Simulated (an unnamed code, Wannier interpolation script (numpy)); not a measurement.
# Strain and the Hall conductivities of CdAg, part 2 of 2

Aim: follow the Hall conductivities of CdAg as the cell is strained.

unnamed code; PBEsol, plane waves, spinors with spin–orbit coupling; Wannier interpolation.

So far. Step 6 (Wannier functions): The run wrote the overlaps, projections and energies for the next step. Step 8 (The state with spin–orbit coupling, the unnamed code): The run, held to time reversal, converged; its Fermi energy lies at 17.31 eV on this program's zero.

## (9) The Wannier set

Level of this step: PBEsol plane-wave DFT on spinors with spin-orbit coupling, PAW potentials; Wannier functions (unnamed code).

The Wannier step is made anew for this run.

Trial orbitals: Cd 5s, Cd 5p, Cd 4d, Ag 5s, Ag 5p and Ag 4d (36 spinor functions). The windows are counted from the Fermi energy of the run before: outer to 36.4 eV above it, frozen to 3.0 eV.

File input.yaml:

```yaml
crystal:
  lattice:
    - [3.29636134, 0.0, 0.0]
    - [0.0, 3.29636134, 0.0]
    - [0.0, 0.0, 3.29636134]
  atoms:
    - { symbol: Cd, position: [0.5, 0.5, 0.5] }
    - { symbol: Ag, position: [0.0, 0.0, 0.0] }
kpoints:
  mp_grid: { grid: [6, 6, 6] }
scf:
  occupations: { method: fermi_dirac, width: 0.05 }
  n_extra_bands: 15
  max_iter: 120
hamiltonian:
  xc: pbesol
magnetization:
  noncollinear: true
  spin_orbit: true
checkpoint:
  read: ck
output:
  wannier:
    kmesh: [4, 4, 4]
    projections:
      - { species: Cd, l: s, shell: 5 }
      - { species: Cd, l: p, shell: 5 }
      - { species: Cd, l: d, shell: 4 }
      - { species: Ag, l: s, shell: 5 }
      - { species: Ag, l: p, shell: 5 }
      - { species: Ag, l: d, shell: 4 }
    seedname: w
    disentanglement:
      window: [7.5, 53.65]
      frozen_window: [7.5, 20.31]
      conv_tol: 1.0e-07
      mix: 1.0
    minimise: true
    conv_tol: 1.0e-05
    max_iter: 1500
    write_tb: true
```

Launch:

```console
$ dft run input.yaml --threads 2 --pin off --max-ram 5120MiB --backend cpu --events-out ev --progress --plain --runs-dir out
```

Numbers of over 12 decimals in the logs are rounded to 6 here.

What it wrote:

```text
[...]
Crystal: 2 atoms, lattice volume = 35.818 Å³
Basis set: ecut = 420 eV, 739 PW (Γ)
Bands: 54, of which v1, the nominal top of the filled ones, is band 39 counted from 1 (38 counted from 0)
Symmetry: 48 space group operations + 48 with time reversal
[...]
k-points: 20 of 216
Projection manifold: j_resolved (fully-relativistic pseudo-atomic orbitals)
[...]
Wannier search: line search 1 of at most 1500: gauge-dependent spread (as the search counts it) 15.8341373 Å², largest recent change 6.0e0 Å² and fall left 5.3e-2 Å² against conv_tol 1.0e-5 Å², 0 stops escaped
WARN: <dir> by an estimate from the overlaps, the levels of the selected subspace lie 0.023 eV from the frozen bands on average, midway between mesh points. Up to 0.02 eV counts as a good interpolation. More projections, another frozen window or a finer output.wannier.kmesh can bring them closer
[key lines of the parts left out:]
SCF converged after 3 iterations
Magnetization: |M| = 0.0000 μB,  M = (+0.0000, +0.0000, +0.0000) μB
Free energy (F): -15711.348962 eV
Fermi energy:    17.306776 eV
```

Elapsed: 24 s, on 2 threads of Arm Neoverse V2, shared host; peak memory 0.64 GiB.

This step gave:

| Property | Result |
| --- | --- |
| gauge-invariant spread | 25.29 Å² |
| total spread | 31.41 Å² |
| line searches of the spread | 33 |
| subspace iterations | 34 |
| mean miss of frozen states between mesh points | 0.02321 eV |

The run warns that some states missed the solver's threshold; the test on the path below shows whether that reached the model.

## (10) Sums over the zone

The script again builds its own model from the overlaps and sums it.

File berry.in:

```
seed = w
model = projections
fermi_energy = 17.30676
temperature = 300
threads = 2
electrons = 23
meshes = 20 20 20  44 44 44  64 64 64
reduce_mesh = true
outer_window = 7.5 53.61
frozen_window = 7.5 20.31
subspace_iterations = 15
spread_steps = 150
start = atomic
l_leaves_out = 2 5  # p shells of the metals
broadening = 0.2
bands_file = bands.tsv
path = 0 0 0  0 0.5 0  0.5 0.5 0  0 0 0  0.5 0.5 0.5  0 0.5 0
check_window = 1.5
```

Launch:

```console
$ python berry.py berry.in
```

What it wrote:

```text
Wannier interpolation of Berry-phase quantities

 bands 100, functions 36, k-points 64 (4 4 4), neighbours 6
 states in the outer window: 66 to 80; frozen: 22 to 28
 subspace: Omega_I = 25.1097 A^2 after 15 iterations; least singular value of the projections 1.09e-01; spread descent 42 steps; share on the trial orbitals 0.9907
 total spread 40.5942 A^2
   n      centre (A)                     spread (A^2)
   1    1.6482    1.6482    1.6482     1.6747
   2    1.6482    1.6482    1.6482     1.6747
   3    1.6482    1.6482    1.6482     1.7847
   4    1.6482    1.6482    1.6482     1.7847
   5    1.6482    1.6482    1.6482     1.7848
   6    1.6482    1.6482    1.6482     1.7848
[...]
sums are averaged over 96 operations of the point group (48 with time reversal)
 Fermi level of the model for 23 electrons at 300 K: 17.2262 eV (-81 meV from the typed one)

 bands on the path within 1.5 eV of the Fermi level: miss against the run's own, r.m.s. 119.8 meV, largest 303 meV (102 levels)
 model ready after 8 s

 anomalous Hall conductivity at the Fermi level (S/cm)
   mesh            T = 0: yz          zx          xy    |  T: yz          zx          xy       seconds   points summed
   20   20   20          0.0         0.0         0.0  |         0.0         0.0         0.0       9.3      8000
   44   44   44          0.0         0.0         0.0  |         0.0         0.0         0.0       4.2      3584
   64   64   64          0.0         0.0         0.0  |         0.0         0.0         0.0      12.0     10560
 mesh 20 20 20: spin Hall z:xy x:yz y:zx       0.0       0.0       0.0; orbital      35.5      35.5      35.5; Nernst   0.000   0.000   0.000
 mesh 44 44 44: spin Hall z:xy x:yz y:zx       4.8       4.8       4.8; orbital     -79.5     -79.5     -79.5; Nernst   0.000   0.000   0.000
 mesh 64 64 64: spin Hall z:xy x:yz y:zx      -2.2      -2.2      -2.2; orbital      34.9      34.9      34.9; Nernst   0.000   0.000   0.000
 largest part removed by the averaging on the shifted mesh 20 20 20 (noise of model and mesh): ahc 0, shc 6, ohc 126

 at the Fermi level, T = 300 K: states below 23.001, density of states 0.502 /eV a cell
[...]
plasma energies xx yy zz (eV):    9.108    9.108    9.108
[...]
spin Hall conductivity ((hbar/e) S/cm); rows current, columns field
   x         0.0        0.0        0.0
             0.0        0.0       -2.2
             0.0        2.2        0.0
   y         0.0        0.0        2.2
             0.0        0.0        0.0
            -2.2        0.0        0.0
   z         0.0       -2.2        0.0
             2.2        0.0        0.0
             0.0        0.0        0.0
 orbital (atom-centred) Hall conductivity ((hbar/e) S/cm); rows current, columns field
   x         0.0        0.0        0.0
             0.0        0.0       34.9
             0.0      -34.9        0.0
   y         0.0        0.0      -34.9
             0.0        0.0        0.0
            34.9        0.0        0.0
   z         0.0       34.9        0.0
           -34.9        0.0        0.0
             0.0        0.0        0.0
[...]
done after 34 s
```

It took 34 s on 2 threads; peak memory 0.35 GiB; 61 s of CPU time.

The model misses the run's bands near the Fermi energy by more than 50 meV r.m.s. or 400 meV, so its sums are not taken as properties.

Read from the output:

```
least singular value of the projections            : 0.1089
miss along the path near the Fermi energy, r.m.s.  : 0.1198 eV
miss along the path near the Fermi energy, largest : 0.3029 eV
```

## (11) Outcome

| Quantity | Value |
| --- | --- |
| comparison | none obtained |

In words: Fewer than two runs gave values that stand (unstrained: the model missed its limits, volume strain +0.060: the model missed its limits and volume strain -0.030: the model missed its limits), so the series gives no comparison.

[Logs and program files are shortened in this print: banners, set-up blocks, solver, clock and traceback lines can be left out without a mark of their own.]

[Logs are printed without paths, hosts, clocks, repeated set-up lines and the standing remarks that a program may print on its own settings, such as how far it seeks lower states.]

[Hosts, paths, dates, database ids (printed as entryN), source tags and the programs' standing remarks are cut or masked in the printed files.]

[Where a cell is said to come from a database of computed structures, the database is the Materials Project.]

[Lattice constants of own cells that a recipe calls measured were typed without a cited source.]
